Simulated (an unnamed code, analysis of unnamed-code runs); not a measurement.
# H_i (bond centre, by As) in AlAs (F-43m), charge 0

One charge state (0) of a hydrogen interstitial in AlAs (F-43m), run in a cell of 54 host atoms with 1 H put in.

Method: plane-wave PAW DFT, PBE; relaxation and single points of a defect supercell, in the unnamed code.

## (1) The starting structure

The cell holds 55 atoms: 27 Al, 27 As and 1 H. Its edges and angles: a = 12.150 Å, b = 12.150 Å, c = 12.150 Å, α = 60.0°, β = 60.0°, γ = 60.0°. It derives from AlAs (space group F-43m). Nearest the centre at fractional (0.375, 0.375, 0.542): H55 at 0.00 Å, Al29 at 1.24 Å, As28 at 1.24 Å, As30 at 3.12 Å, As24 at 3.12 Å, As12 at 3.12 Å, Al33 at 3.12 Å, Al45 at 3.12 Å.

Known beforehand: the electronic dielectric constant, 9.51, and the static one, 11.54, computed on the host (DFPT, PBEsol, on the r2SCAN cell), and a cell off the functional's own equilibrium shifts the ionic part.

The cell's shortest repeat is 12.2 Å.

The total moment is held at 1 μB.

## (2) Relaxing the atoms, PBE

Each atom starts 0.05 Å or so off its site in a random direction: a symmetric start keeps its symmetry, and would miss off-centre moves and Jahn–Teller distortions. Forces are taken at the zone centre alone. The electron count is odd, so at least one spin is unpaired; this run locks the moment at 1 μB.

The input, q0_M1.relax_smeared/input.yaml:

```yaml
crystal:
  lattice:
    - [0.0, 8.59147359, 8.59147359]
    - [8.59147359, 0.0, 8.59147359]
    - [8.59147359, 8.59147359, 0.0]
  atoms:
    - { symbol: Al, position: [0.0, 0.0, 0.0] }
    - { symbol: As, position: [0.08333333, 0.08333333, 0.08333333] }
    - { symbol: Al, position: [0.0, 0.0, 0.33333333] }
    - { symbol: As, position: [0.08333333, 0.08333333, 0.41666667] }
    - { symbol: Al, position: [0.0, 0.0, 0.66666667] }
    - { symbol: As, position: [0.08333333, 0.08333333, 0.75] }
    - { symbol: Al, position: [0.0, 0.33333333, 0.0] }
    - { symbol: As, position: [0.08333333, 0.41666667, 0.08333333] }
    - { symbol: Al, position: [0.0, 0.33333333, 0.33333333] }
    - { symbol: As, position: [0.08333333, 0.41666667, 0.41666667] }
    - { symbol: Al, position: [0.0, 0.33333333, 0.66666667] }
    - { symbol: As, position: [0.08333333, 0.41666667, 0.75] }
    - { symbol: Al, position: [0.0, 0.66666667, 0.0] }
    - { symbol: As, position: [0.08333333, 0.75, 0.08333333] }
    - { symbol: Al, position: [0.0, 0.66666667, 0.33333333] }
    - { symbol: As, position: [0.08333333, 0.75, 0.41666667] }
    - { symbol: Al, position: [0.0, 0.66666667, 0.66666667] }
    - { symbol: As, position: [0.08333333, 0.75, 0.75] }
    - { symbol: Al, position: [0.33333333, 0.0, 0.0] }
    - { symbol: As, position: [0.41666667, 0.08333333, 0.08333333] }
    - { symbol: Al, position: [0.33333333, 0.0, 0.33333333] }
    - { symbol: As, position: [0.41666667, 0.08333333, 0.41666667] }
    - { symbol: Al, position: [0.33333333, 0.0, 0.66666667] }
    - { symbol: As, position: [0.41666667, 0.08333333, 0.75] }
    - { symbol: Al, position: [0.33333333, 0.33333333, 0.0] }
    - { symbol: As, position: [0.41666667, 0.41666667, 0.08333333] }
    - { symbol: Al, position: [0.33333333, 0.33333333, 0.33333333] }
    - { symbol: As, position: [0.41666667, 0.41666667, 0.41666667] }
    - { symbol: Al, position: [0.33333333, 0.33333333, 0.66666667] }
    - { symbol: As, position: [0.41666667, 0.41666667, 0.75] }
    - { symbol: Al, position: [0.33333333, 0.66666667, 0.0] }
    - { symbol: As, position: [0.41666667, 0.75, 0.08333333] }
    - { symbol: Al, position: [0.33333333, 0.66666667, 0.33333333] }
    - { symbol: As, position: [0.41666667, 0.75, 0.41666667] }
    - { symbol: Al, position: [0.33333333, 0.66666667, 0.66666667] }
    - { symbol: As, position: [0.41666667, 0.75, 0.75] }
    - { symbol: Al, position: [0.66666667, 0.0, 0.0] }
    - { symbol: As, position: [0.75, 0.08333333, 0.08333333] }
    - { symbol: Al, position: [0.66666667, 0.0, 0.33333333] }
    - { symbol: As, position: [0.75, 0.08333333, 0.41666667] }
    - { symbol: Al, position: [0.66666667, 0.0, 0.66666667] }
    - { symbol: As, position: [0.75, 0.08333333, 0.75] }
    - { symbol: Al, position: [0.66666667, 0.33333333, 0.0] }
    - { symbol: As, position: [0.75, 0.41666667, 0.08333333] }
    - { symbol: Al, position: [0.66666667, 0.33333333, 0.33333333] }
    - { symbol: As, position: [0.75, 0.41666667, 0.41666667] }
    - { symbol: Al, position: [0.66666667, 0.33333333, 0.66666667] }
    - { symbol: As, position: [0.75, 0.41666667, 0.75] }
    - { symbol: Al, position: [0.66666667, 0.66666667, 0.0] }
    - { symbol: As, position: [0.75, 0.75, 0.08333333] }
    - { symbol: Al, position: [0.66666667, 0.66666667, 0.33333333] }
    - { symbol: As, position: [0.75, 0.75, 0.41666667] }
    - { symbol: Al, position: [0.66666667, 0.66666667, 0.66666667] }
    - { symbol: As, position: [0.75, 0.75, 0.75] }
    - { symbol: H, position: [0.375, 0.375, 0.541667] }
  host:
    repeats: [3, 3, 3]
    atoms:
      - { symbol: Al, position: [0.0, 0.0, 0.0] }
      - { symbol: As, position: [0.25, 0.25, 0.25] }
basis:
  ecutwfc: 420
  xc_grid: 2
hamiltonian:
  xc: pbe
  pseudopotentials: { kind: paw, paw: { folder: soft_1 } }
kpoints:
  mp_grid: { grid: [1, 1, 1] }
magnetization:
  spin_polarized: true
  initial_magnetization: 1
  spin_locking: { lock_magnetization: hard }
scf:
  occupations: { method: fermi_dirac, width: 0.01 }
  max_iter: 60
output:
  forces: true
  charged_corrections:
    epsilon: 9.51
    static_epsilon: 11.54
    defect_position: [0.375, 0.375, 0.541667]
relax:
  f_tol: 0.01
  max_steps: 80
  random_displacement: { amplitude: 0.05, seed: 7708 }
checkpoint:
  write: "../q0_M1.relax_smeared.run"
  compress: false
  write_wavefunctions: true
  write_every: 100000
```

Launch:

```
> dft run input.yaml --threads 4 --pin off --max-ram 7536MiB --backend cpu --events-out ev --progress --plain --runs-dir out
```

Numbers of over 12 decimals in the logs are rounded to 6 here.

Log:

```text
[... repeated set-up lines and file paths are left out, and long positions are rounded to six places ...]
Engine: dft, aarch64-unknown-linux-gnu
Pseudopotentials: kind: paw
Pseudopotential: Al, paw, valence charge 3, recommended cutoff 420 eV (normal), soft_1/Al.paw
Pseudopotential: As, paw, valence charge 15, recommended cutoff 420 eV (normal), soft_1/As.paw
Pseudopotential: H, paw, valence charge 1, recommended cutoff 420 eV (normal), soft_1/H.paw
Functional definition: PBE
  parameter kappa = 0.804
  parameter beta = 0.066725
  exchange = pbe_x(kappa = kappa, mu = beta*pi^2/3)
  correlation = pbe_c(beta = beta)
Crystal: 55 atoms, lattice volume = 1268.332 Å³
Basis set: ecut = 420 eV, 24933 PW (Γ), exchange–correlation on 180×180×180 points (8 copies of the dense FFT grid, shifted against one another)
Bands: 299, of which v1, the nominal top of the filled ones, is band 244 counted from 1 (243 counted from 0)
Symmetry: 1 space group operations
k-points: 1
Non-local potential: Al, projectors of the file, l = 0: 2, l = 1: 2, l = 2: 1
Non-local potential: As, projectors of the file, l = 0: 2, l = 1: 2, l = 2: 3, l = 3: 1
Non-local potential: H, projectors of the file, l = 0: 2, l = 1: 1
PAW form: soft (Blöchl's): semilocal exchange-correlation on the pseudo side does not see the compensation charge
PAW one-centre angular grid: Al, 110 points (default); XC on 64 Gauss nodes
PAW one-centre angular grid: As, 590 points (default); XC on 64 Gauss nodes
PAW one-centre angular grid: H, 110 points (default); XC on 64 Gauss nodes
Initial density: superposition of atomic densities (chi_scale 0.1, normalization cell)
Starting moments: Σ|m| = 1 μB on 55 of 55 sites
Initial wavefunctions: pseudopotential atomic-orbital guess
Functional: x = pbe(κ = 0.804, μ = 0.219515), c = pbe(β = 0.066725)
SCF iter   1: F=—  HF=-145661.366326 eV  |F-HF|=—  |Δ(HF+E_count)|=         —  Δρ=2.16e-2 (↑2.16e-2 ↓2.16e-2)  dr2=3.17e1  dr2_m=3.12e-2  M=1.000 μB ∫|m|=1.023 μB  β_m=0.30  ethr=3.10e-3  ⟨swp⟩=6.0  Hψ=2198  notcnv=0  defer=20
preconditioner: auto → Resta (q_TF=auto, 2.326 Å⁻¹)  ε∞=4.4  [insulator: Δε(μ)=0.323 eV  Ē_g=8.234 eV  σ=0.010 eV  W_gap=1.00  n_scr=282 (ndim 8)  ℏωp=15.3 eV  f_vac=0.000  D(μ)=0.00/eV (n_scr^D=0)  ε∞_Penn≈4.4]
spin=Collinear: Resta preconditioning applied to the charge; magnetization (m = ρ↑ − ρ↓) channel mixes plain (no charge-response kernel on spin).
SCF iter   2: F=—  HF=-145657.422221 eV  |F-HF|=—  |Δ(HF+E_count)|=    3.94e0  Δρ=1.60e-2 (↑1.60e-2 ↓1.60e-2)  dr2=1.67e1  dr2_m=2.00e-2  M=1.000 μB ∫|m|=1.032 μB  β_m=0.65  ethr=3.10e-3  ⟨swp⟩=2.0  Hψ=702  notcnv=0  defer=61
SCF iter   3: F=—  HF=-145653.507355 eV  |F-HF|=—  |Δ(HF+E_count)|=    3.91e0  Δρ=2.51e-3 (↑2.50e-3 ↓2.51e-3)  dr2=4.06e-1  dr2_m=4.91e-4  M=1.000 μB ∫|m|=1.134 μB  β_m=0.64  ethr=3.10e-3  ⟨swp⟩=3.0  Hψ=748  notcnv=0  defer=61
SCF iter   4: F=—  HF=-145653.510608 eV  |F-HF|=—  |Δ(HF+E_count)|=   3.25e-3  Δρ=1.25e-3 (↑1.25e-3 ↓1.25e-3)  dr2=8.95e-2  dr2_m=1.22e-4  M=1.000 μB ∫|m|=1.134 μB  β_m=0.78  ethr=8.34e-5  ⟨swp⟩=2.5  Hψ=1188  notcnv=0  defer=90
SCF iter   5: F=—  HF=-145653.582692 eV  |F-HF|=—  |Δ(HF+E_count)|=   7.21e-2  Δρ=3.12e-4 (↑3.12e-4 ↓2.91e-4)  dr2=7.89e-3  dr2_m=2.58e-5  M=1.000 μB ∫|m|=1.136 μB  β_m=0.89  ethr=1.84e-5  ⟨swp⟩=3.5  Hψ=762  notcnv=0  defer=90
SCF iter   6: F=—  HF=-145653.594275 eV  |F-HF|=—  |Δ(HF+E_count)|=   1.16e-2  Δρ=1.02e-4 (↑1.02e-4 ↓1.02e-4)  dr2=8.18e-4  dr2_m=2.09e-7  M=1.000 μB ∫|m|=1.137 μB  β_m=0.90  ethr=1.62e-6  ⟨swp⟩=3.0  Hψ=1022  notcnv=0  defer=90
SCF iter   7: F=—  HF=-145653.595735 eV  |F-HF|=—  |Δ(HF+E_count)|=   1.46e-3  Δρ=3.55e-5 (↑3.55e-5 ↓3.28e-5)  dr2=7.37e-5  dr2_m=3.99e-7  M=1.000 μB ∫|m|=1.137 μB  β_m=0.82  ethr=1.68e-7  ⟨swp⟩=2.0  Hψ=1065  notcnv=0  defer=90
SCF iter   8: F=—  HF=-145653.595764 eV  |F-HF|=—  |Δ(HF+E_count)|=   2.85e-5  Δρ=1.18e-5 (↑1.18e-5 ↓1.17e-5)  dr2=1.04e-5  dr2_m=7.41e-9  M=1.000 μB ∫|m|=1.137 μB  β_m=0.77  ethr=1.51e-8  ⟨swp⟩=3.0  Hψ=1402  notcnv=0  defer=90
SCF iter   9: F=-145653.595772 eV  HF=-145653.595770 eV  |F-HF|=1.96e-6  |Δ(HF+E_count)|=   6.22e-6  Δρ=4.13e-6 (↑4.13e-6 ↓3.90e-6)  dr2=1.06e-6  dr2_m=6.97e-9  M=1.000 μB ∫|m|=1.136 μB  ethr=5.13e-10  ⟨swp⟩=4.0  Hψ=2066  notcnv=0
SCF 1 converged in 9 iterations: F = -145653.595772 eV  dr2 = 1.06e-6
  greatest PAW one-centre occupation: 0.999 electrons in one spin orbital (limit 2), on the As atom at site 27 (counted from 0), in its partial waves of l = 2
relax step   1: F+E_penalty+E_count = -145653.59577207 eV  Δ(F+E_penalty+E_count) = +0.000e0 eV  max|allowed force component| = 8.043e0 eV/Å  Δτ_max = 0.0000 Å  (9 SCF iters, dr2 threshold 2.50e-6 eV, accepted)
[... the SCF cycles and remarks between the steps are left out from here to the last step ...]
relax step   2: F+E_penalty+E_count = -145656.58335711 eV  Δ(F+E_penalty+E_count) = -2.988e0 eV  max|allowed force component| = 3.594e0 eV/Å  Δτ_max = 0.1986 Å  (6 SCF iters, dr2 threshold 1.00e-4 eV, accepted)
relax step   3: F+E_penalty+E_count = -145657.72537477 eV  Δ(F+E_penalty+E_count) = -1.142e0 eV  max|allowed force component| = 9.307e-1 eV/Å  Δτ_max = 0.1993 Å  (5 SCF iters, dr2 threshold 1.00e-4 eV, accepted)
relax step   4: F+E_penalty+E_count = -145657.92482027 eV  Δ(F+E_penalty+E_count) = -1.994e-1 eV  max|allowed force component| = 1.148e-1 eV/Å  Δτ_max = 0.1967 Å  (6 SCF iters, dr2 threshold 5.81e-5 eV, accepted)
relax step   5: F+E_penalty+E_count = -145657.93548824 eV  Δ(F+E_penalty+E_count) = -1.067e-2 eV  max|allowed force component| = 6.952e-2 eV/Å  Δτ_max = 0.0901 Å  (6 SCF iters, dr2 threshold 8.24e-7 eV, accepted)
relax step   6: F+E_penalty+E_count = -145657.93689844 eV  Δ(F+E_penalty+E_count) = -1.410e-3 eV  max|allowed force component| = 3.840e-2 eV/Å  Δτ_max = 0.0122 Å  (5 SCF iters, dr2 threshold 3.02e-7 eV, accepted)
relax step   7: F+E_penalty+E_count = -145657.93716994 eV  Δ(F+E_penalty+E_count) = -2.715e-4 eV  max|allowed force component| = 1.948e-2 eV/Å  Δτ_max = 0.0028 Å  (5 SCF iters, dr2 threshold 4.50e-7 eV, accepted)
SCF iter   1: F=—  HF=-145657.936964 eV  |F-HF|=—  |Δ(HF+E_count)|=         —  Δρ=4.98e-5 (↑4.33e-5 ↓4.98e-5)  dr2=8.05e-5  dr2_m=6.68e-6  M=1.000 μB ∫|m|=1.122 μB  β_m=0.30  ethr=2.41e-7  ⟨swp⟩=5.0  Hψ=1638  notcnv=0  defer=96
SCF iter   2: F=—  HF=-145657.937276 eV  |F-HF|=—  |Δ(HF+E_count)|=   3.12e-4  Δρ=3.53e-5 (↑3.20e-5 ↓3.53e-5)  dr2=3.91e-5  dr2_m=3.68e-6  M=1.000 μB ∫|m|=1.122 μB  β_m=0.65  ethr=1.65e-8  ⟨swp⟩=2.0  Hψ=861  notcnv=0  defer=96
SCF iter   3: F=—  HF=-145657.937280 eV  |F-HF|=—  |Δ(HF+E_count)|=   4.19e-6  Δρ=4.52e-6 (↑4.52e-6 ↓3.98e-6)  dr2=5.38e-7  dr2_m=6.08e-8  M=1.000 μB ∫|m|=1.121 μB  β_m=0.72  ethr=8.02e-9  ⟨swp⟩=2.5  Hψ=990  notcnv=0  defer=96
iter 4 did not close the SCF: its close was put off for a magnetic moment that had not settled (scf_convergence_deferred on its scf_iter line)
SCF iter   4: F=-145657.937280 eV  HF=-145657.937280 eV  |F-HF|=3.17e-8  |Δ(HF+E_count)|=   3.61e-7  Δρ=1.44e-6 (↑1.44e-6 ↓1.42e-6)  dr2=9.78e-8  dr2_m=5.57e-9  M=1.000 μB ∫|m|=1.121 μB  β_m=0.71  ethr=2.05e-11  ⟨swp⟩=4.5  Hψ=2068  notcnv=0
SCF iter   5: F=-145657.937280 eV  HF=-145657.937280 eV  |F-HF|=9.90e-9  |Δ(HF+E_count)|=   2.42e-8  Δρ=4.65e-7 (↑4.65e-7 ↓4.38e-7)  dr2=1.04e-8  dr2_m=4.71e-10  M=1.000 μB ∫|m|=1.121 μB  ethr=2.01e-11  ⟨swp⟩=2.0  Hψ=1934  notcnv=0
SCF 8 converged in 5 iterations: F = -145657.937280 eV  dr2 = 1.04e-8
relax step   8: F+E_penalty+E_count = -145657.93728047 eV  Δ(F+E_penalty+E_count) = -1.105e-4 eV  max|allowed force component| = 2.388e-3 eV/Å  Δτ_max = 0.0050 Å  (5 SCF iters, accepted)
NSCF: frozen V_eff on 1 k-points
the band table was solved once a step of the walk had ended and its energy, with any forces and stress, was formed, with the checks that follow a solve (2314 applications of the Hamiltonian). They found nothing against the state; [...]
SCF converged after 5 iterations
Magnetization: 1.0000 μB (244.0000 up, 243.0000 down)
Absolute magnetization: 1.1231 μB (∫|ρ↑−ρ↓|, with the PAW one-centre terms)
Spin contamination: 0.0027 ħ² per cell (⟨S²⟩ above its minimum at these occupations)
Per-site moments (μB) at R_I (Å): [(7.852082656839797e-5, 1.022568), (-0.000479325, 1.021319), (0.000752092, 1.022848), [... 52 left out ...]
Free energy (F): -145657.937280 eV
Harris-Foulkes:  -145657.937280 eV  (|F-HF|=9.90e-9)
Internal energy: -145657.937280 eV  (E = F + TS)
E sigma→0 (E₀):  -145657.937280 eV
Fermi energy:    6.993437 (↑ 7.144320, ↓ 6.543482) eV
--- Per-component energies (eV) ---
  E_band       = -7386.765972
  E_kinetic    = 3292.785870
  E_local      = -65192.408187  (includes V_loc(G=0)·N_el)
  E_nonlocal   = -10351.137040
  E_hartree    = 35398.232751
  E_xc         = -2930.859354
  E_vxc        = -2795.194574  (∫ρ·V_xc dr)
  E_paw        = -67043.948415  (= ΣΔE_a)
  E_vpaw       = -3137.276488  (= ΣTr[D̂ρ^β])
  E_aug_tail   = -0.001156  (compensation charges beyond the density's cutoff)
  E_ewald      = -38830.601750
  E_smearing   = -0.000000  (= −TS)
  E_closure    = -0.000000  (closes the sum)
  Σ components = -145657.937280   (vs F -145657.937280, Δ=0.00e0)
--- Forces (eV/Å), atoms counted from 1 ---
  atom   1  Al     0.00074870     0.00043293     0.00041291
  atom   2  As     0.00049413     0.00056194    -0.00144703
  [... 9 atoms left out ...]
  atom  12  As     0.00140180    -0.00238870    -0.00098597
  [... 11 atoms left out ...]
  atom  24  As    -0.00232394     0.00088990    -0.00080423
  [... 2 atoms left out ...]
  atom  27  Al     0.00052103     0.00068313     0.00063467
  atom  28  As    -0.00058630    -0.00112103     0.00025788
  atom  29  Al    -0.00054707    -0.00098350     0.00139919
  atom  30  As     0.00112369     0.00103664     0.00185665
  [... 2 atoms left out ...]
  atom  33  Al    -0.00021432     0.00086630    -0.00031020
  [... 11 atoms left out ...]
  atom  45  Al     0.00013757     0.00025196    -0.00035770
  [... 1 atom left out ...]
  atom  47  Al     0.00123279     0.00054469     0.00104094
  [... 7 atoms left out ...]
  atom  55  H      0.00060407     0.00052222    -0.00057117
  max |Σ_I F_I| component: 1.14e-5 eV/Å
--- Band table (eV) ---
  k-point 0 ↑: bands = ["-28.6930", "-28.6427", "-28.6427", "-28.5291", [... 291 left out ...] "11.4604", "11.9523", "11.9523", "11.9850"]
  k-point 0 ↓: bands = ["-28.6248", "-28.5873", "-28.5873", "-28.5168", [... 291 left out ...] "11.5768", "11.9619", "11.9620", "12.0081"]
--- Relaxed structure (8 steps of the walk, 8 accepted, 0 SCFs on fresh bases) ---
  F+E_penalty+E_count = -145657.93728047 eV   max|allowed force component| = 2.388e-3 eV/Å
  atoms:
    - { symbol: Al, position: [-0.000319, -0.001136, 0.002804] }
    - { symbol: As, position: [0.083118, 0.082318, 0.085792] }
    [... 9 atoms left out ...]
    - { symbol: As, position: [0.078922, 0.416098, 0.754969] }
    [... 11 atoms left out ...]
    - { symbol: As, position: [0.416940, 0.078072, 0.754979] }
    [... 2 atoms left out ...]
    - { symbol: Al, position: [0.333192, 0.332371, 0.323685] }
    - { symbol: As, position: [0.438652, 0.437825, 0.351801] }
    - { symbol: Al, position: [0.322922, 0.322069, 0.699002] }
    - { symbol: As, position: [0.416927, 0.416101, 0.754968] }
    [... 2 atoms left out ...]
    - { symbol: Al, position: [0.333194, 0.676853, 0.323681] }
    [... 11 atoms left out ...]
    - { symbol: Al, position: [0.677671, 0.332383, 0.323687] }
    [... 1 atom left out ...]
    - { symbol: Al, position: [0.666568, 0.331158, 0.668687] }
    [... 7 atoms left out ...]
    - { symbol: H, position: [0.379733, 0.378881, 0.528573] }
```

Elapsed: 2.5 min, on 4 threads of Arm Neoverse V2, shared host; peak memory 2.6 GiB; 9.5 min of CPU time.

Relaxation path:

```
step  energy less that of the first step (eV)  largest force component (eV/Å)
   1                                   0.0000                          8.0427
   2                                  -2.9876                          3.5936
   3                                  -4.1296                          0.9307
   4                                  -4.3290                          0.1148
   5                                  -4.3397                          0.0695
   6                                  -4.3411                          0.0384
   7                                  -4.3414                          0.0195
   8                                  -4.3415                          0.0024
```

The atoms that moved most (Å, from the sites as typed, ahead of the random displacement, the mean shift of all atoms taken out):

| atom | dx | dy | dz | length |
| --- | --- | --- | --- | --- |
| As28 | -0.371 | -0.371 | 0.371 | 0.643 |
| Al29 | 0.185 | 0.186 | -0.186 | 0.322 |
| H55 | -0.075 | -0.075 | 0.074 | 0.129 |
| Al27 | -0.087 | -0.087 | -0.009 | 0.123 |
| Al33 | 0.009 | -0.087 | 0.087 | 0.123 |
| Al45 | -0.087 | 0.009 | 0.087 | 0.123 |
| As24 | 0.002 | 0.042 | -0.042 | 0.060 |
| As12 | 0.042 | 0.002 | -0.042 | 0.060 |

The largest force component ends at 0.0024 eV/Å, within the tolerance of 0.01 eV/Å. The energy fell by 4.34 eV, counted from the randomly displaced start.

Neighbours of H55 at the end:

```
atom  distance (Å)
Al29         1.691
As28         1.754
Al45         3.158
Al27         3.158
Al33         3.158
As30         3.266
As12         3.266
As24         3.266
```

(Continued in part 2 of 2.)

[Logs are printed without paths, hosts, clocks, repeated set-up lines and the standing remarks that a program may print on its own settings, such as how far it seeks lower states.]

[Hosts, paths, dates, database ids (printed as entryN), source tags and the programs' standing remarks are cut or masked in the printed files.]

[A defect's name tells the site on which it was built; relaxed atoms can leave that site.]

[For some hosts the program warned that the k-mesh of the response run may be too coarse for force constants and the static dielectric constant; such warnings are not shown here.]
